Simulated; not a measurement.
# Bands by layer and vacuum level of the (001) face of hcp Sc (6-atom slab), part 2 of 3

Wanted: the bands by layer, the work function or ionisation potential, and valence spectra of the (001) face of hcp Sc (6-atom slab).

DFT, PBEsol, plane-wave PAW, default files, scalar-relativistic.

So far, work function, upper face (eV): step 2 (relaxing the atoms) 3.52.

## Step 3: Bands by layer

This is the main run. States are solved along the surface zone's path and weighed by where they lie along the normal, since photoemission sees the top layers.

Contents of input.yaml:

```yaml
crystal:
  lattice:
    - [3.309, 0.0, 0.0]
    - [-1.6545, 2.8656780611, 0.0]
    - [0.0, 0.0, 29.18325]
  atoms:
    - { symbol: Sc, position: [0.3333333333, 0.6666666667, 0.7150378566] }
    - { symbol: Sc, position: [0.6666666667, 0.3333333333, 0.6315566834] }
    - { symbol: Sc, position: [0.3333333333, 0.6666666667, 0.54517403] }
    - { symbol: Sc, position: [0.6666666667, 0.3333333333, 0.45482597] }
    - { symbol: Sc, position: [0.3333333333, 0.6666666667, 0.3684433166] }
    - { symbol: Sc, position: [0.6666666667, 0.3333333333, 0.2849621434] }
kpoints:
  mp_grid: { grid: [12, 12, 1] }
scf:
  occupations: { method: fermi_dirac, width: 0.05 }
  n_extra_bands: 10
hamiltonian:
  xc: pbesol
  pseudopotentials: { kind: paw }
output:
  forces: true
  write_potential: true
  volumetric_format: []
  efg: { contact_densities: true }
  dos:
    projected: true
    de: 0.05
    e_range: [-30, 12]
    method: { smearing: { sigma: 0.15, scheme: gaussian } }
  eigenstates:
    kpoints:
      - [0.33333333, 0.33333333, 0.0]
      - [0.31666667, 0.31666667, 0.0]
      - [0.3, 0.3, 0.0]
      - [0.28333333, 0.28333333, 0.0]
      - [0.26666667, 0.26666667, 0.0]
      - [0.25, 0.25, 0.0]
      # [... 40 more points ...]
      - [0.36666667, 0.26666667, 0.0]
      - [0.35, 0.3, 0.0]
    e_range: [-8.0, 4.0]
    unfold:
      supercell_matrix: [[1, 0, 0], [0, 1, 0], [0, 0, 1]]
      layers:
        axis: 3
        edges: [0.147897, 0.326703, 0.458259, 0.541741, 0.673297, 0.852102]
```

Command:

```bash
$ dft run input.yaml --threads 4 --pin off --max-ram 10240MiB --backend cpu --events-out ev --progress --plain --runs-dir out
```

Numbers of over 12 decimals in the logs are rounded to 6 here.

What it wrote:

```text
[...]
Crystal: 6 atoms, lattice volume = 276.731 Å³
Basis set: ecut = 420 eV, 5521 PW (Γ), exchange–correlation on 48×48×400 points (8 copies of the dense FFT grid, shifted against one another)
Bands: 43, of which v1, the nominal top of the filled ones, is band 33 counted from 1 (32 counted from 0)
Symmetry: 12 space group operations
[...]
k-points: 19 of 144
[...]
SCF iter   1: F=—  HF=-12666.670893 eV  |F-HF|=—  |Δ(HF+E_count)|=         —  Δρ=5.45e-3  dr2=1.95e0  ethr=1.77e-3  ⟨swp⟩=9.2  Hψ=3976  notcnv=0
[...]
SCF iter   9: F=-12666.619288 eV  HF=-12666.619288 eV  |F-HF|=8.37e-9  |Δ(HF+E_count)|=   3.27e-8  Δρ=1.75e-6  dr2=2.18e-8  ethr=1.52e-10  ⟨swp⟩=11.5  Hψ=5324  notcnv=0
SCF 1 converged in 9 iterations: F = -12666.619288 eV  dr2 = 2.18e-8
[...]
NSCF: frozen V_eff on 48 k-points
[...]
SCF converged after 9 iterations
Free energy (F): -12666.619288 eV
[...]
Internal energy: -12666.489359 eV  (E = F + TS)
E sigma→0 (E₀):  -12666.554323 eV
Entropy (-TS):   -0.129929 eV (-21.655 meV/atom)
Fermi energy:    3.367266 eV
[...]
--- Forces (eV/Å), atoms counted from 1 ---
  atom   1  Sc     0.00000000    -0.00000000     0.01895250
  atom   2  Sc     0.00000000     0.00000000     0.01426102
  atom   3  Sc     0.00000000    -0.00000000    -0.22621065
  atom   4  Sc     0.00000000     0.00000000     0.22621065
  atom   5  Sc     0.00000000    -0.00000000    -0.01426102
  atom   6  Sc     0.00000000     0.00000000    -0.01895250
  max |Σ_I F_I| component: 5.55e-17 eV/Å
--- PAW observables at the nuclei: V_zz in 10²¹ V/m², potentials from the cell's mean, atoms counted from 1 ---
  atom   1  Sc V_zz =    +2.472363   η = 0.0000   by run symmetry: allowed
            electrostatic potential = -2361.814961 V   contact ρ = 48433.658882 e/Å³
  atom   2  Sc V_zz =    +2.523677   η = 0.0000   by run symmetry: allowed
            electrostatic potential = -2362.521511 V   contact ρ = 48432.816682 e/Å³
  atom   3  Sc V_zz =    +1.408417   η = 0.0000   by run symmetry: allowed
            electrostatic potential = -2362.250280 V   contact ρ = 48432.813910 e/Å³
  atom   4  Sc V_zz =    +1.408417   η = 0.0000   by run symmetry: allowed
            electrostatic potential = -2362.250280 V   contact ρ = 48432.813910 e/Å³
  atom   5  Sc V_zz =    +2.523677   η = 0.0000   by run symmetry: allowed
            electrostatic potential = -2362.521511 V   contact ρ = 48432.816682 e/Å³
  atom   6  Sc V_zz =    +2.472363   η = 0.0000   by run symmetry: allowed
            electrostatic potential = -2361.814961 V   contact ρ = 48433.658882 e/Å³
--- Band table (eV; the first three rows and the last of 19) ---
  k-point 0: bands = [... 29 lower, 1.5465, 3.4166, 3.4230, 4.0126, 4.2896, 4.5795, 4.6966, 4.6966, ... 6 higher]
  k-point 1: bands = [... 29 lower, 1.6742, 3.4413, 3.4496, 3.8861, 4.1441, 4.4564, 4.5985, 4.6289, ... 6 higher]
  k-point 2: bands = [... 29 lower, 2.0199, 3.4458, 3.4623, 3.5996, 3.8630, 4.1957, 4.2617, 4.2729, ... 6 higher]
  k-point 18: bands = [... 29 lower, 2.9136, 2.9140, 2.9140, 2.9538, 3.3500, 3.3500, 3.7263, 3.7263, ... 6 higher]
```

The job ended after 9.2 s (4 threads of Arm Neoverse V2, shared host; peak memory 0.8 GiB).

This step gave:

* Fermi energy: 3.367 eV
* zero of energy: Fermi level
* share of occupied states in no projected shell: 0.0139 of the occupied states in the window
* DOS at the Fermi level: 15.12 states/eV/cell
* work function, upper face: 3.520 eV
* work function, lower face: 3.520 eV

A(k,E), total over k along the path and E. Zero: Fermi level.

Ten even steps from '0' (0.0 eV⁻¹) to '9' (12.9 eV⁻¹), each cell a mean:
```
654321135323232344110112224456
564223553321112334554322223465
445777543222222234455444444444
986543100000000000123344444479
553221110000000001112221124775
013211111000000011111245565200
001211111111111111011244320000
000121110110101100111210000000
000011111001110001012100000000
000001110100000110111000000000
000000111011111011110000000000
000000011110000111100000000000
000000011111111111000000000000
000000001111111110000000000000
000000000011111100000000000000
000000000000000000000000000000
000000000000000000000000000000
000000000000000000000000000000
000000000000000000000000000000
000000000000000000000000000000
000000000000000000000000000000
000000000000000000000000000000
```
Columns: k along the path (Å⁻¹) from 0 to 3.00; rows upwards: E (eV) from -7.7 to 0.876.

A(k,E), top over k along the path and E. Zero: Fermi level.

Ten even steps from '0' (0.00 eV⁻¹) to '9' (2.39 eV⁻¹), each cell a mean:
```
974211135422122354211134445579
997434664432223444677654456899
346998665456665555554322223333
554553100000000000123333333345
543111110000000000112211124665
002111110000000001111246664100
000111111000000011011232210000
000011110110001100112200000000
000001111001110011111000000000
000001110110000111110000000000
000000111011211011100000000000
000000011210001211000000000000
000000001112221110000000000000
000000000111111100000000000000
000000000001110000000000000000
000000000000000000000000000000
000000000000000000000000000000
000000000000000000000000000000
000000000000000000000000000000
000000000000000000000000000000
000000000000000000000000000000
000000000000000000000000000000
```
Columns: k along the path (Å⁻¹) from 0 to 3.00; rows upwards: E (eV) from -7.7 to 0.876.

A(k,E), middle over k along the path and E. Zero: Fermi level.

Values in eV⁻¹, 12 rows by 16 columns, each cell a mean:
```
0.75 0.71 0.45 0.60 0.75 0.64 0.58 0.62 0.71 0.72 0.42 0.18 0.14 0.25 0.66 0.76
1.42 1.09 1.00 0.61 0.31 0.08 0.04 0.05 0.18 0.44 0.77 0.93 0.91 0.93 1.03 1.42
1.03 0.84 0.47 0.36 0.16 0.03 0.02 0.02 0.07 0.26 0.43 0.53 0.63 0.71 1.10 1.04
0.06 0.38 0.32 0.17 0.30 0.27 0.24 0.25 0.31 0.24 0.20 0.49 0.78 0.68 0.23 0.05
0.02 0.05 0.34 0.25 0.11 0.19 0.22 0.21 0.14 0.15 0.34 0.33 0.06 0.04 0.02 0.02
0.01 0.01 0.12 0.30 0.25 0.11 0.11 0.11 0.16 0.28 0.29 0.03 0.01 0.01 0.01 0.01
0.01 0.01 0.01 0.18 0.25 0.29 0.27 0.29 0.25 0.30 0.05 0.01 0.01 0.01 0.01 0.01
0.00 0.00 0.01 0.01 0.22 0.27 0.13 0.19 0.32 0.07 0.01 0.01 0.00 0.00 0.00 0.00
0.00 0.00 0.00 0.01 0.01 0.11 0.29 0.21 0.03 0.01 0.00 0.00 0.00 0.00 0.00 0.00
0.00 0.00 0.00 0.00 0.00 0.01 0.01 0.01 0.01 0.00 0.00 0.00 0.00 0.00 0.00 0.00
0.00 0.00 0.00 0.00 0.00 0.00 0.00 0.00 0.00 0.00 0.00 0.00 0.00 0.00 0.00 0.00
0.00 0.00 0.00 0.00 0.00 0.00 0.00 0.00 0.00 0.00 0.00 0.00 0.00 0.00 0.00 0.00
```
Columns: k along the path (Å⁻¹) from 0 to 3.00; rows upwards: E (eV) from -7.7 to 0.876.

Peaks of A(k,E) at the labelled points: for each region the eleven nearest the zero at most, each over 6 % of that point's highest, and the highest may be left out; weight and spread sum the levels within three half widths or 0.3 eV, so near peaks share levels. Peaks of the spectral function, the first 40 of 56 rows:

| point | weight on | E (eV) | A (1/eV) | weight near the peak | rms spread of levels (eV) |
| --- | --- | --- | --- | --- | --- |
| K | total | -0.66 | 18.18 | 9 | 0.111 |
| K | total | -0.46 | 19.33 | 9 | 0.111 |
| K | total | -0.02 | 9.475 | 2 | 0 |
| K | total | 0.36 | 10.59 | 4 | 0.082 |
| K | total | 0.52 | 11.07 | 6 | 0.157 |
| K | total | 0.74 | 10.46 | 6 | 0.175 |
| K | top | -0.66 | 3.313 | 1.098 | 0.094 |
| K | top | -0.46 | 1.531 | 1.098 | 0.094 |
| K | top | -0.02 | 1.414 | 0.287 | 0 |
| K | top | 0.38 | 2.805 | 1.413 | 0.077 |
| K | top | 0.52 | 4.492 | 1.965 | 0.139 |
| K | top | 0.74 | 2.909 | 1.821 | 0.163 |
| K | middle | -0.68 | 2.085 | 1.6 | 0.109 |
| K | middle | -0.44 | 4.374 | 1.6 | 0.109 |
| K | middle | -0.02 | 1.556 | 0.33 | 0 |
| K | middle | 0.36 | 0.926 | 0.191 | 0.024 |
| K | middle | 0.76 | 1.057 | 0.655 | 0.099 |
| Γ | total | -5 | 4.178 | 1 | 0 |
| Γ | total | -4.6 | 4.196 | 1 | 0 |
| Γ | total | -4 | 4.137 | 1 | 0 |
| Γ | total | -3.22 | 4.099 | 1 | 0 |
| Γ | total | -2.36 | 4.092 | 1 | 0 |
| Γ | total | -1.82 | 4.129 | 1 | 0 |
| Γ | total | 0.06 | 8.13 | 2 | 0.003 |
| Γ | total | 0.64 | 4.822 | 2 | 0.139 |
| Γ | total | 0.92 | 5.466 | 3 | 0.231 |
| Γ | top | -4.6 | 0.842 | 0.204 | 0 |
| Γ | top | -4 | 1.102 | 0.27 | 0 |
| Γ | top | -3.22 | 0.958 | 0.235 | 0 |
| Γ | top | -2.36 | 0.708 | 0.174 | 0 |
| Γ | top | 0.06 | 3.644 | 0.915 | 0.003 |
| Γ | middle | -5 | 1.063 | 0.265 | 0 |
| Γ | middle | -4 | 0.934 | 0.231 | 0 |
| Γ | middle | -3.22 | 0.293 | 0.068 | 0 |
| Γ | middle | -2.36 | 0.598 | 0.146 | 0 |
| Γ | middle | -1.82 | 0.815 | 0.2 | 0 |
| Γ | middle | 0.64 | 1.414 | 0.514 | 0.133 |
| Γ | middle | 0.92 | 0.947 | 0.668 | 0.229 |
| M | total | -1.6 | 8.553 | 4 | 0.119 |
| M | total | -1.44 | 7.828 | 5 | 0.149 |

The DOS has structure finer than the step of the table below, so its rows give means over 2 eV, whole bins alone (the curve runs from -30.0 to 0.625 eV). Peaks (eV: height): total -27.7: 45.0, 0.0: 15.2; Sc 3d 0.0: 12.5; Sc 4s -3.0: 1.70, -2.4: 2.13, -1.8: 2.47, 0.0: 1.05; Sc 4p* 0.0: 1.69; Sc 3p -27.7: 44.8.

* holds the states left over by the projection beside any projected weight of its own. Table of DOS by E, zero at the Fermi level; means over each step; values in states/eV/cell:

| E (eV) | total | Sc 3d | Sc 4s | Sc 4p* | Sc 3p |
| --- | --- | --- | --- | --- | --- |
| -28 | 18.0 | 0.0573 | 0.0564 | 0 | 17.9 |
| -26 | 0 | 0 | 0 | 0 | 0 |
| -24 | 0 | 0 | 0 | 0 | 0 |
| -22 | 0 | 0 | 0 | 0 | 0 |
| -20 | 0 | 0 | 0 | 0 | 0 |
| -18 | 0 | 0 | 0 | 0 | 0 |
| -16 | 0 | 0 | 0 | 0 | 0 |
| -14 | 0 | 0 | 0 | 0 | 0 |
| -12 | 0 | 0 | 0 | 0 | 0 |
| -10 | 0 | 0 | 0 | 0 | 0 |
| -8 | 0 | 0 | 0 | 0 | 0 |
| -6 | 0.00857 | 0 | 0.00852 | 4.0e-5 | 0 |
| -4 | 0.919 | 0.0471 | 0.854 | 0.0181 | 0 |
| -2 | 3.54 | 1.74 | 1.68 | 0.121 | 0 |

Simulated valence spectra by photon energy, shown to 13 eV, since a deeper line would dwarf them at some energies; the 100 % can be that line's tail at the edge; this run's widths, added to any smearing of the DOS itself: Gaussian 0.15 eV, Lorentzian 0.05 eV plus 0.05 an eV of depth. Table of intensity by binding energy, zero at the Fermi level; values in % of the maximum within 13 eV:

| binding energy (eV) | 21.2 eV | 60 eV | 150 eV | 1486.7 eV | 8047.8 eV |
| --- | --- | --- | --- | --- | --- |
| -1.0 | 0.562 | 0.548 | 0.699 | 3.16 | 1.24 |
| -0.5 | 1.49 | 1.46 | 1.62 | 4.34 | 1.87 |
| 0.0 | 59.4 | 60.2 | 59.9 | 63.0 | 25.6 |
| 0.5 | 62.3 | 59.0 | 60.2 | 64.5 | 25.7 |
| 1.0 | 44.3 | 41.9 | 43.4 | 80.5 | 61.4 |
| 1.5 | 25.9 | 23.4 | 25.5 | 86.8 | 84.3 |
| 2.0 | 10.4 | 9.28 | 10.9 | 70.6 | 76.9 |
| 2.5 | 5.45 | 4.93 | 6.30 | 67.2 | 77.6 |
| 3.0 | 3.08 | 2.96 | 4.12 | 58.8 | 68.2 |
| 3.5 | 1.60 | 1.53 | 2.43 | 44.4 | 51.7 |
| 4.0 | 0.961 | 0.908 | 1.62 | 35.7 | 41.9 |
| 4.5 | 0.514 | 0.461 | 0.978 | 23.9 | 27.3 |
| 5.0 | 0.221 | 0.195 | 0.515 | 10.9 | 10.6 |
| 5.5 | 0.110 | 0.108 | 0.363 | 5.38 | 3.03 |
| 6.0 | 0.0790 | 0.0806 | 0.333 | 4.67 | 1.93 |
| 6.5 | 0.0617 | 0.0651 | 0.324 | 4.52 | 1.56 |
| 7.0 | 0.0500 | 0.0548 | 0.323 | 4.54 | 1.39 |
| 7.5 | 0.0416 | 0.0474 | 0.326 | 4.64 | 1.31 |
| 8.0 | 0.0353 | 0.0420 | 0.334 | 4.79 | 1.27 |
| 8.5 | 0.0303 | 0.0378 | 0.344 | 4.98 | 1.26 |
| 9.0 | 0.0264 | 0.0346 | 0.356 | 5.20 | 1.27 |
| 9.5 | 0.0232 | 0.0322 | 0.370 | 5.45 | 1.30 |
| 10.0 | 0.0206 | 0.0303 | 0.387 | 5.72 | 1.34 |
| 10.5 | 0.0183 | 0.0289 | 0.405 | 6.03 | 1.38 |
| 11.0 | 0.0165 | 0.0278 | 0.426 | 6.37 | 1.44 |
| 11.5 | - | 0.0271 | 0.450 | 6.75 | 1.51 |
| 12.0 | - | 0.0266 | 0.476 | 7.16 | 1.59 |
| 12.5 | - | 0.0264 | 0.504 | 7.62 | 1.68 |

Maxima picked by a test of local sharpness, so broad peaks and shoulders can be missing; peaks within 0.45 eV of a curve's cut are left out. Valence peaks, by row:

| photon energy (eV) | binding energy (eV) | height (% of the maximum within 13 eV) | main shell | its share (%) |
| --- | --- | --- | --- | --- |
| 21.2 | 0.15 | 100 | Sc 3d | 99.26 |
| 60 | 28.2 | 6.262 | Sc 3p | 94.38 |
| 60 | 1 | 42.25 | Sc 3d | 98.05 |
| 60 | 0.15 | 100 | Sc 3d | 99.26 |
| 150 | 28.15 | 201.1 | Sc 3p | 99.8 |
| 150 | 1 | 43.77 | Sc 3d | 95.61 |
| 150 | 0.15 | 100 | Sc 3d | 98.13 |
| 1487 | 27.95 | 2977 | Sc 3p | 99.94 |
| 1487 | 2.95 | 59.71 | Sc 4s | 92.12 |
| 1487 | 2.3 | 76.48 | Sc 4s | 90.08 |
| 1487 | 1.7 | 94.67 | Sc 4s | 82.31 |
| 1487 | 1.15 | 86.52 | Sc 4s | 65.62 |
| 1487 | 0.15 | 100 | Sc 3d | 62.15 |
| 8048 | 27.9 | 634.8 | Sc 3p | 99.67 |
| 8048 | 2.95 | 69.09 | Sc 4s | 98.94 |
| 8048 | 2.35 | 87.03 | Sc 4s | 99.02 |
| 8048 | 1.75 | 100 | Sc 4s | 98.76 |
| 8048 | 0.15 | 38.3 | Sc 4s | 88.95 |

The planar mean, electrostatic potential oscillates, so the rows of the table below give means over windows of 2.55 Å about each position, cut where the curve ends. Its maxima inside the range that stand out by 2 % of the span (Å: eV): 9.5: 0.165, 12.0: 0.396, 14.6: 0.866, 17.2: 0.396, 19.7: 0.165. Its minima: 8.3: -13.3, 10.8: -12.6, 13.3: -13.0, 15.9: -13.0, 18.4: -12.6, 20.9: -13.3.

From the Fermi level. Planar mean, electrostatic potential against z; means over each step:

z (Å), planar mean, electrostatic potential (eV) and a bar from the least value:
```
     1.27        3.5 ##############################
     3.82        3.5 ##############################
     6.38        1.7 ########################
     8.92       -5.9 
    11.47       -5.4 #
    14.03       -5.1 ##
    16.57       -5.5 #
    19.12       -5.6 #
    21.67       -4.4 #####
    24.22        3.4 ##############################
    26.77        3.5 ##############################
```

The intensity, Sc L-alpha has structure finer than the step of the table below, so its rows give means over 1 eV, whole bins alone (the curve runs from -30.0 to 1.43 eV). Peaks (eV: height): -0.3: 98.9.

Shapes are the site's partial DOS without matrix elements, which overweights lines from ligand s bands. Table of intensity, Sc L-alpha by emission energy less the core level's binding energy, zero at the Fermi level; means over each step:

emission energy less the core level's binding energy (eV), intensity, Sc L-alpha (% of the unpolarised maximum) and a bar:
```
      -29        0.2 
      -28        0.5 
      -27        0.3 
      -26        0.1 
      -25        0.0 
      -24        0.0 
      -23        0.0 
      -22        0.0 
      -21        0.0 
      -20        0.0 
      -19        0.0 
      -18        0.0 
      -17        0.0 
      -16        0.0 
      -15        0.0 
      -14        0.0 
      -13        0.0 
      -12        0.0 
      -11        0.1 
      -10        0.1 
       -9        0.1 
       -8        0.1 
       -7        0.1 
       -6        0.2 
       -5        0.4 
       -4        1.0 #
       -3        3.8 ##
       -2       17.7 #########
       -1       55.0 #############################
        0       56.3 ##############################
```

Window up to 0.6 eV. Shell moments, by row:

```csv
element,shell,occupied states an atom,centre of occupied part (eV),rms width of occupied part (eV),centre up to the window's top (eV),rms width up to the window's top (eV)
Sc,4s,0.9779,-2.841,3.704,-2.628,3.659
Sc,3p,5.961,-27.9,0.2875,-27.9,0.2875
Sc,4p*,0.1508,-0.8241,0.9048,-0.2647,0.8633
Sc,3d,1.911,-1.041,2.78,-0.5835,2.341
```

Shapes are the site's partial DOS without matrix elements, which overweights lines from ligand s bands. Emission peaks, by row:

```csv
line,energy (eV),height (%)
Sc L-alpha,-0.25,100
```

The spectra weight each projected shell by its atomic cross section (Dirac–Hartree–Slater) and angular factor, for linear light with the analyser at 0° from the polarisation. Broadening, on top of any smearing of the DOS itself: a Gaussian of 0.15 eV and a Lorentzian of 0.05 eV plus 0.05 times the binding energy (full widths), Fermi edge at 300 K. Each atom is damped by exp[−depth/(λ cos θ)], θ = 75° from the normal, λ from the universal curve. Curves are cut 10 eV under the photon energy, above any shell that the free atom's threshold puts out of reach, or at the lower edge of the window: 11.2 eV at 21.2 eV, 30 eV at 60 eV, 30 eV at 150 eV, 30 eV at 1486.7 eV and 30 eV at 8047.8 eV. A star in tables and legends marks shells that hold the states left over by the projection (1.4 % of the filled ones), a stand-in for orbitals that the files don't project on. Dipole terms alone, which is rough above 3 keV; no background, satellites or final-state effects.

How the area divides among the shells (%):

```csv
shell,21.2 eV,60 eV,150 eV,1486.7 eV,8047.8 eV
Sc 4s,3.3,3.0,1.3,3.1,16.1
Sc 3p,0.0,10.9,80.4,95.9,83.7
Sc 3d,96.5,86.0,18.2,1.0,0.2
```

(Continued in part 3 of 3.)

[Logs are printed without paths, hosts, clocks, repeated set-up lines and the standing remarks that a program may print on its own settings, such as how far it seeks lower states.]

[Hosts, paths, dates, database ids (printed as entryN), source tags and the programs' standing remarks are cut or masked in the printed files.]

[Maps of the electrostatic potential energy from the program leave out the sawtooth potential of an applied field or a dipole correction, so their vacuum need not be flat; work functions include it.]
